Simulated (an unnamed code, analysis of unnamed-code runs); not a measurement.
# Migration in GaBO3 (R-3c): V_B hop (3.5 Å), charge −3, part 2 of 2

Wanted: path and barrier of a jump of B in GaBO3 (R-3c) at charge −3. The case: V_B hop (3.5 Å), in a cell of 80 host atoms with 1 B taken out.

unnamed code; plane-wave PAW DFT, PBEsol; nudged elastic band between two relaxed defect structures at fixed charge in a uniform background.

So far, barrier forward (eV): step 4 (nudged elastic band, charge −3, PBEsol) 3.08; step 6 (barrier from single points, PBEsol, denser k-mesh) 3.14.

### 7. Single point at the start point, LDA

Three single points with LDA show how much the barrier depends on that choice; lattice and path are kept. The start is shown; top and end are run alike.

This step: plane-wave PAW DFT, LDA; single point of a defect supercell on a structure of the PBEsol path.

Input file qm3.start.lda/input.yaml:

```yaml
crystal:
  lattice:
    - [4.58490471, 2.64709597, 9.44984594]
    - [-4.58490471, 2.64709597, 9.44984594]
    - [0.0, -5.29419194, 9.44984594]
  atoms:
    - { symbol: Ga, position: [0.24886866, 0.25137487, 0.24693342] }
    - { symbol: Ga, position: [-0.00150402, 0.00098488, 0.00301216] }
[... 1 atom line left out ...]
    - { symbol: B, position: [0.37581814, 0.37398944, 0.37449859] }
[... 14 atom lines left out ...]
    - { symbol: O, position: [0.2247187, 0.37469058, 0.52539322] }
[... 1 atom line left out ...]
    - { symbol: Ga, position: [0.26554551, 0.75139154, 0.24251108] }
[... 3 atom lines left out ...]
    - { symbol: O, position: [0.45513583, 0.79470609, 0.12505277] }
[... 1 atom line left out ...]
    - { symbol: O, position: [0.27803123, 0.62503747, 0.47174945] }
    - { symbol: O, position: [0.37230888, 0.52353334, 0.22436872] }
[... 12 atom lines left out ...]
    - { symbol: Ga, position: [0.74236642, 0.26576477, 0.25132189] }
[... 4 atom lines left out ...]
    - { symbol: O, position: [0.62487281, 0.45535782, 0.29464267] }
[... 2 atom lines left out ...]
    - { symbol: O, position: [0.72420827, 0.37253041, 0.02346812] }
    - { symbol: O, position: [0.52320761, 0.22107603, 0.37462758] }
[... 11 atom lines left out ...]
    - { symbol: Ga, position: [0.50142065, 0.50166242, 0.00158342] }
[... 8 atom lines left out ...]
    - { symbol: Ga, position: [0.50727145, 0.49873716, 0.48422107] }
[... 7 atom lines left out ...]
    - { symbol: O, position: [0.5232959, 0.72444873, 0.87247299] }
total_charge: -3
basis:
  ecutwfc: 420
  xc_grid: 2
hamiltonian:
  xc: lda
kpoints:
  mp_grid: { grid: [1, 1, 1], shift: [0.25, 0.25, 0.25] }
scf:
  occupations: { method: fixed }
  max_iter: 100
output:
  forces: true
  eigenvalues: true
checkpoint:
  write: "../qm3.start.lda.run"
  compress: false
  write_wavefunctions: false
  write_every: 100000
```

The run is started by

```bash
dft run input.yaml --threads 32 --pin off --max-ram 84787MiB --backend cuda --events-out ev --progress --plain --runs-dir out --max-vram 78GiB
```

It took 1.4 s on 1 × NVIDIA GB200 with 32 threads of Arm Neoverse V2, shared host; peak memory 1.3 GiB; 3.6 s of CPU time.

This step gave:

```
free energy : -88231.1389 eV
```

### 8. Barrier from single points, LDA

Analysis of the runs above: barrier from LDA single points on the PBEsol path.

It gives:

- barrier forward: 3.070 eV
- barrier backward: 3.070 eV
- end less start: -1.81e-4 eV

This gives 3.070 eV against the band's 3.085 eV.

### 9. Single point at the top of the path, PBEsol

A single point at the top of the band gives the levels near the gap and the populations there.

This step: plane-wave PAW DFT, PBEsol; single point of a defect supercell on a structure of the PBEsol path.

Input file qm3.top.probe/input.yaml:

```yaml
crystal:
  lattice:
    - [4.58490471, 2.64709597, 9.44984594]
    - [-4.58490471, 2.64709597, 9.44984594]
    - [0.0, -5.29419194, 9.44984594]
  atoms:
    - { symbol: Ga, position: [0.25052032, 0.25137776, 0.24912544] }
    - { symbol: Ga, position: [0.000755, 0.00023671, -0.00409186] }
[... 1 atom line left out ...]
    - { symbol: B, position: [0.50048406, 0.50016647, 0.24897165] }
[... 14 atom lines left out ...]
    - { symbol: O, position: [0.21289002, 0.36611727, 0.54312462] }
[... 1 atom line left out ...]
    - { symbol: Ga, position: [0.23786921, 0.78014634, 0.23945467] }
[... 3 atom lines left out ...]
    - { symbol: O, position: [0.44665331, 0.79138908, 0.13237647] }
[... 1 atom line left out ...]
    - { symbol: O, position: [0.28125037, 0.62563032, 0.47067301] }
    - { symbol: O, position: [0.38693609, 0.54865593, 0.20323373] }
[... 12 atom lines left out ...]
    - { symbol: Ga, position: [0.76208872, 0.21991288, 0.2600852] }
[... 4 atom lines left out ...]
    - { symbol: O, position: [0.61302527, 0.45180759, 0.29588311] }
[... 2 atom lines left out ...]
    - { symbol: O, position: [0.71835065, 0.3749448, 0.02872475] }
    - { symbol: O, position: [0.55322096, 0.20900602, 0.36679919] }
[... 11 atom lines left out ...]
    - { symbol: Ga, position: [0.5033949, 0.49985057, -0.00708779] }
[... 8 atom lines left out ...]
    - { symbol: Ga, position: [0.49628474, 0.50063081, 0.50622848] }
[... 7 atom lines left out ...]
    - { symbol: O, position: [0.52469177, 0.72426984, 0.86799362] }
total_charge: -3
basis:
  ecutwfc: 420
  xc_grid: 2
hamiltonian:
  xc: pbesol
kpoints:
  mp_grid: { grid: [1, 1, 1], shift: [0.25, 0.25, 0.25] }
scf:
  occupations: { method: fixed }
  max_iter: 100
output:
  forces: true
  eigenvalues: true
  eigenstates: { localisation: true }
  populations: true
  write_density: true
  write_potential: true
  volumetric_format: npy
  elf: true
checkpoint:
  write: "../qm3.top.probe.run"
  compress: false
  write_wavefunctions: false
  write_every: 100000
```

The job ended after 1.8 s (1 × NVIDIA GB200 with 32 threads; peak memory 1.4 GiB).

Numbers from this step:

```yaml
free_energy: -89114.4307 eV
```

States next to the filling edge at the first k-point, on the run's own zero (eigenstates.tsv). The participation number counts the atoms that a state is spread over, of 79; bands count from 0.

```
spin  band  energy (eV)  occupation  participation  largest share on  share
both   266        8.314        2.00            4.4               O50   0.34
both   267        8.347        2.00            3.9               O25   0.36
both   268        8.616        2.00            3.9               O76   0.36
both   269        8.671        2.00            3.6               O19   0.38
both   270        8.865        2.00            6.5               O19   0.24
both   271        8.920        2.00            5.8               O76   0.27
both   272       11.699        0.00           63.6              Ga31   0.03
both   273       12.188        0.00           61.9              Ga71   0.03
both   274       12.916        0.00           28.9                B4   0.12
both   275       13.157        0.00           46.4              Ga31   0.06
both   276       13.259        0.00           50.9               B14   0.05
```

Under PBEsol at one point at (¼, ¼, ¼), the highest filled state is spread over 6 of 79 atoms, and the lowest empty one, 2.78 eV above it, is spread over 64 of 79 atoms.

The distance between the highest filled and the lowest empty level goes from 2.31 eV at the start to 2.78 eV at the top.

### 10. Outcome

```
barrier forward                                   : 3.08 eV (in doubt, see below)
barrier backward                                  : 3.08 eV
end less start                                    : 0.00 eV
hop length                                        : 3.55 Å
band iterations, as the log counts them           : 42
barrier from single points, PBEsol, denser k-mesh : 3.14 eV (in doubt, see below)
barrier from single points, LDA                   : 3.07 eV (in doubt, see below)
```

**Reading.** The top of the band lies 3.08 eV above the start and 3.08 eV above the end, which are alike in energy and neighbours. In at least one step between neighbouring images a covalent bond changes partner or an atom goes far. The images sample such a step coarsely, so the top may lie higher. On the mesh of more k-points the top lies 3.14 eV above the start and 3.14 eV above the end, so the band's own sampling is not converged. At the top B4 stands 1.29 Å from its nearest O, 0.09 Å closer than at the start. Across functionals on this path (PBEsol 3.085 and LDA 3.070 eV) the forward values spread by 0.015 eV. The order of the top as a saddle was not checked for all atoms, so a bent path could be lower. No image-charge correction is applied; it largely cancels along a path if the charge stays localised alike. What this leaves open: one k-point off the zone centre stands for the whole zone.

[Logs are printed without paths, hosts, clocks, repeated set-up lines and the standing remarks that a program may print on its own settings, such as how far it seeks lower states.]

[Hosts, paths, dates, database ids (printed as entryN), source tags and the programs' standing remarks are cut or masked in the printed files.]
